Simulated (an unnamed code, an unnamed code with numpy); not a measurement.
# BN: photoexcited carriers and the lattice, part 3 of 3

What does a dense electron–hole plasma do to the lattice of BN? The cell was relaxed beforehand at this level; its volume lies 5.5 % under that of the starting entry.

unnamed code; DFT LDA, scalar-relativistic, plane waves, PAW.

So far. Step 3 (Self-consistent run, excited electrons 0 e/cell): At this level the gap is 3.96 eV on the k-mesh of the self-consistent run, which can miss the band edges. Step 4 (Phonons, excited electrons 0 e/cell): On this path the spectrum ends at 1614 cm⁻¹ (at Γ). No branch goes imaginary on this path. The relaxed cell has a = 2.489, c = 9.672 Å (conventional setting).

## 8. Phonons, excited electrons 0.12 e/cell

File input.yaml:

```yaml
crystal:
  lattice:
    - [1.2442985523, 0.7183959448, 3.2240992388]
    - [-1.2442985523, 0.7183959448, 3.2240992388]
    - [0.0, -1.4367923676, 3.2240991323]
  atoms:
    - { symbol: B, position: [0.0002594874, 0.0002594874, 0.0002594874] }
    - { symbol: "N", position: [0.6673075126, 0.6673075126, 0.6673075126] }
kpoints:
  mp_grid: { grid: [16, 16, 16] }
hamiltonian:
  xc: lda
scf:
  occupations: { method: fermi_dirac, width: 0.026, conduction_electrons: 0.12 }
  n_extra_bands: 8
output:
  eigenvalues: true
phonons:
  method: fd
  supercell: [2, 2, 2]
  temperatures: { t_max: 1000, t_step: 50 }
  qpath:
    path:
      - [[0.0, 0.0, 0.0], [-0.5, -0.5, -0.5], [-0.5, -0.19976605, -0.80023395]]
      - [[-0.19976605, 0.19976605, -0.5], [0.0, 0.0, -0.5], [0.0, 0.0, 0.0], [0.0, 0.34988302, -0.34988302]]
      - [[-0.34988302, 0.0, -0.65011698], [-0.5, 0.0, -0.5], [0.0, 0.0, 0.0]]
    npoints: 10
```

Started as:

```sh
$ dft run input.yaml --threads 4 --pin off --max-ram 8192MiB --backend cpu --events-out ev --progress --plain --runs-dir out
```

Numbers of over 12 decimals in the logs are rounded to 6 here.

Output:

```text
[...]
Crystal: 2 atoms, lattice volume = 17.292 Å³
Basis set: ecut = 420 eV, 311 PW (Γ)
Bands: 13, of which v1, the nominal top of the filled ones, is band 4 counted from 1 (3 counted from 0)
Symmetry: 6 space group operations
k-points: 417 of 4096 (time reversal used)
[...]
SCF iter   1: F=—  HF=-527.091472 eV  |F-HF|=—  |Δ(HF+E_count)|=         —  Δρ=1.40e-1  dr2=3.19e0  ethr=3.10e-3  ⟨swp⟩=4.9  Hψ=29010  notcnv=0
[...]
Γ frequencies (cm⁻¹): 0.00 0.00 0.00 726.41 1285.30 1285.30
[...]
zero-point energy: 0.295411 eV/cell   skipped modes (ω ≤ 0): 60, of them read as no rigid motion or as one in doubt: 57 (9.037e-3 modes/cell left out, lowest -99.52 cm⁻¹)   left out of the sums: 1.52e-3 of the cell's modes: C_V's classical limit lies that fraction below 3 k_B per atom; for a crystal, a wire or a layer, F and S can be off by more, and a phonons.interpolated_qmesh denser along its periods is the remedy for the sampling
[key lines of the parts left out:]
SCF converged after 2 iterations
Free energy (F): -4206.333448 eV
Fermi energy:    6.938844 (holes 4.390060, electrons 9.487627) eV
```

Run time: 1.9 min. Hardware: 4 threads of Arm Neoverse V2, shared host; peak memory 2.3 GiB; 7.5 min of CPU time.

## 9. Self-consistent run, excited carriers

input.yaml, the sections that differ from step 8:

```yaml
scf:
  occupations: { method: fermi_dirac, width: 0.026, conduction_electrons: 0.3 }
  n_extra_bands: 8
output:
  forces: true
  stress: true
  eigenvalues: true
  populations: true
# crystal, kpoints, hamiltonian: as in step 8
# phonons: removed
```

Output:

```text
[...]
Crystal: 2 atoms, lattice volume = 17.292 Å³
Basis set: ecut = 420 eV, 311 PW (Γ), FFT grids on a1−a3, a2−a3, a3
Bands: 13, of which v1, the nominal top of the filled ones, is band 4 counted from 1 (3 counted from 0)
Symmetry: 6 space group operations
[...]
k-points: 417 of 4096 (time reversal used)
[...]
k-point 1: bands = [-13.0568, 0.6303, 2.9449, 3.1157, 10.1141, 16.5146, 16.8982, 17.6072, ... 5 higher]
  k-point 2: bands = [-12.8238, 0.8652, 2.0921, 2.7280, 10.5602, 16.3970, 16.8848, 17.8459, ... 5 higher]
  k-point 416: bands = [-12.7633, -1.8512, 3.2371, 3.2371, 14.8846, 16.4639, 16.4639, 17.5154, ... 5 higher]
--- Löwdin populations: 2 sites ---
  site symbol       q [e]
     0      B      2.7669
     1      N      5.1699
  spilling = 0.007901 (of n_electrons = 8.000000)
[key lines of the parts left out:]
SCF converged after 7 iterations
Free energy (F): -524.786795 eV
Fermi energy:    6.813928 (holes 3.790742, electrons 9.837114) eV
P = ⅓ Tr σ = 6.8205 GPa (68.205 kbar)
```

Wall time 3.3 s (4 threads); peak memory 0.37 GiB.

## 10. Phonons, excited electrons 0.3 e/cell

input.yaml, the sections that differ from step 9:

```yaml
output:
  eigenvalues: true
phonons:
  method: fd
  supercell: [2, 2, 2]
  temperatures: { t_max: 1000, t_step: 50 }
  qpath:
    path:
      - [[0.0, 0.0, 0.0], [-0.5, -0.5, -0.5], [-0.5, -0.19976605, -0.80023395]]
      - [[-0.19976605, 0.19976605, -0.5], [0.0, 0.0, -0.5], [0.0, 0.0, 0.0], [0.0, 0.34988302, -0.34988302]]
      - [[-0.34988302, 0.0, -0.65011698], [-0.5, 0.0, -0.5], [0.0, 0.0, 0.0]]
    npoints: 10
# crystal, kpoints, hamiltonian, scf: as in step 9
```

Output:

```text
[...]
Crystal: 2 atoms, lattice volume = 17.292 Å³
Basis set: ecut = 420 eV, 311 PW (Γ)
Bands: 13, of which v1, the nominal top of the filled ones, is band 4 counted from 1 (3 counted from 0)
Symmetry: 6 space group operations
k-points: 417 of 4096 (time reversal used)
[...]
SCF iter   1: F=—  HF=-525.925624 eV  |F-HF|=—  |Δ(HF+E_count)|=         —  Δρ=1.29e-1  dr2=2.59e0  ethr=3.10e-3  ⟨swp⟩=4.9  Hψ=29010  notcnv=0
[...]
k-point 2: bands = [-12.8238, -12.4778, -10.6828, -10.5112, -9.9562, -9.9562, -9.8874, -9.8874, ... 96 higher]
  k-point 64: bands = [-12.9567, -12.9567, -9.8612, -9.8612, -9.8612, -9.8612, -9.8612, -9.8612, ... 96 higher]
[...]
ASR residual: 2.181e-4 → 0.000e0 eV/Å²; symmetrization residual: 2.429e-4 eV/Å²
  largest component of a force at the reference: 2.2e-1 eV/Å
  ASR residual per site (eV/Å²): 2.18e-4 9.54e-5
  Γ frequencies (cm⁻¹): 0.00 0.00 0.00 675.44 1317.91 1317.91
[...]
[key lines of the parts left out:]
SCF converged after 2 iterations
Free energy (F): -4198.294363 eV
Fermi energy:    6.813912 (holes 3.790719, electrons 9.837105) eV
```

Elapsed: 2 min, on 4 threads; peak memory 2.3 GiB.

## 11. The series

This step: DFT LDA, scalar-relativistic, plane waves, PAW (unnamed code with numpy post-processing).

At the cell of the ground state; adiabatic phonons, no LO-TO term. Series, by row:

```tsv
x electrons a cell held in the conduction bands (e/cell)	carriers (cm^-3)	pressure change (GPa)	gap between the band sets (eV)	Fermi level - valence top (eV)	largest force component (eV/Å)	highest Γ mode (cm⁻¹)	lowest optical Γ mode (cm⁻¹)	lowest mode off Γ (cm⁻¹)
0	0	-0.001	3.961	-	1.00e-4	1387	758	52.2
0.04	2.31e21	0.499	4.028	-	0.0582	1324	747.8	31
0.12	6.94e21	2.068	4.163	-	0.144	1285	726.4	-99.5
0.3	1.73e22	6.824	4.475	-	0.2229	1318	675.4	-231.8
```

The frequency by x electrons a cell held in the conduction bands:

```tsv
x electrons a cell held in the conduction bands (e/cell)	highest Γ mode (cm⁻¹)	lowest optical Γ mode (cm⁻¹)	lowest mode off Γ (cm⁻¹)
0.000	1387	758	52.2
0.040	1324	748	31
0.120	1285	726	-99.5
0.300	1318	675	-232
```

## 12. Results

```json
{
  "x electrons a cell held in the conduction bands (e/cell), first and last": "0 and 0.3",
  "carriers (cm^-3), first and last": "0 and 1.73e22",
  "pressure change (GPa), first and last": "-0.001 and 6.824",
  "gap between the band sets (eV), first and last": "3.961 and 4.475",
  "largest force component (eV/Å), first and last": "1.00e-4 and 0.2229",
  "highest Γ mode (cm⁻¹), first and last": "1387 and 1318",
  "lowest optical Γ mode (cm⁻¹), first and last": "758 and 675.4",
  "lowest mode off Γ (cm⁻¹), first and last": "52.2 and -231.8"
}
```

**Reading.** With 0.3 excited electrons a cell the highest zone-centre frequency falls by 5.0 %. The highest zone-centre frequency goes from 1387 to 1318 cm⁻¹ at the last point. The lowest frequency off the zone centre on the q-mesh goes from 52 to -232 cm⁻¹ at the last point, and the lattice turns unstable. At the last point the carriers raise the mean pressure on the clamped cell by 6.8 GPa. Frequencies are ranked by size, not followed by pattern, so where modes cross a single mode can soften far more than these figures show. The ions stay at their ground-state places. The gap column is the Kohn–Sham value and leaves out the change in screened exchange among the carriers. Electrons and holes keep separate Fermi levels, as after a light pulse and before recombination.

[Launcher and loader lines and one remark on files are left out of these logs.]

[Logs are printed without paths, hosts, clocks, repeated set-up lines and the standing remarks that a program may print on its own settings, such as how far it seeks lower states.]

[Hosts, paths, dates, database ids (printed as entryN), source tags and the programs' standing remarks are cut or masked in the printed files.]
